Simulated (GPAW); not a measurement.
Computed results, one entry a study.

```json
{"subject": "Optical response of ZnS (Wurtzite-2H)", "lattice_ang": [[3.811, 0.0, 0.0], [-1.9055, 3.3004, 0.0], [0.0, 0.0, 6.234]], "atoms": [["Zn", 0.6667, 0.3333, 0.5], ["Zn", 0.3333, 0.6667, 0.0], ["S", 0.6667, 0.3333, 0.885], ["S", 0.3333, 0.6667, 0.385]], "method": "DFT, PBE, plane-wave PAW (GPAW data sets), scalar-relativistic, RPA, optical limit (and 2 further levels or steps)", "program": "GPAW 26.7.0", "settings_of_one_run": "response mesh 9×9×5, line width 0.15 eV, local field cutoff 50 eV, cutoff 500 eV, RPA kernel", "cost": "3 runs, 3.5 min in all on 1 thread of Arm Neoverse V1, shared host (the runs of this entry)", "notes": "The database entry behind the starting cell differs from later determinations by our own check (about 0.4 % short). In this version of GPAW the matrix elements of the optical limit are incomplete, which can lower ε − 1 by up to a tenth where first-row anions or d states rule, and shift it by more in d metals. Excitons and phonon-assisted transitions are missing; PBE gaps are as a rule too small, which pulls the onset down and ε∞ up. Distinct maxima of Im ε, read by a parabola through the highest points, lie at 3.88 eV (3.1), 5.71 eV (9.7), 6.81 eV (8.1) and 8.74 eV (4.3) for E ∥ x.", "results": {"electronic_dielectric_constant_eps_infinity_mean_over_x_y_and_z_by_symmetry_where_fewer_were_run_rpa": "5.56", "main_peak_of_im_epsilon_first_axis": "5.71 eV"}}
```

[Machine, clock and banner lines and Python warnings are left out of the logs.]

[Logs are printed without paths, hosts, clocks, repeated set-up lines and the standing remarks that a program may print on its own settings, such as how far it seeks lower states.]

[Hosts, paths, dates, database ids (printed as entryN), source tags and the programs' standing remarks are cut or masked in the printed files.]
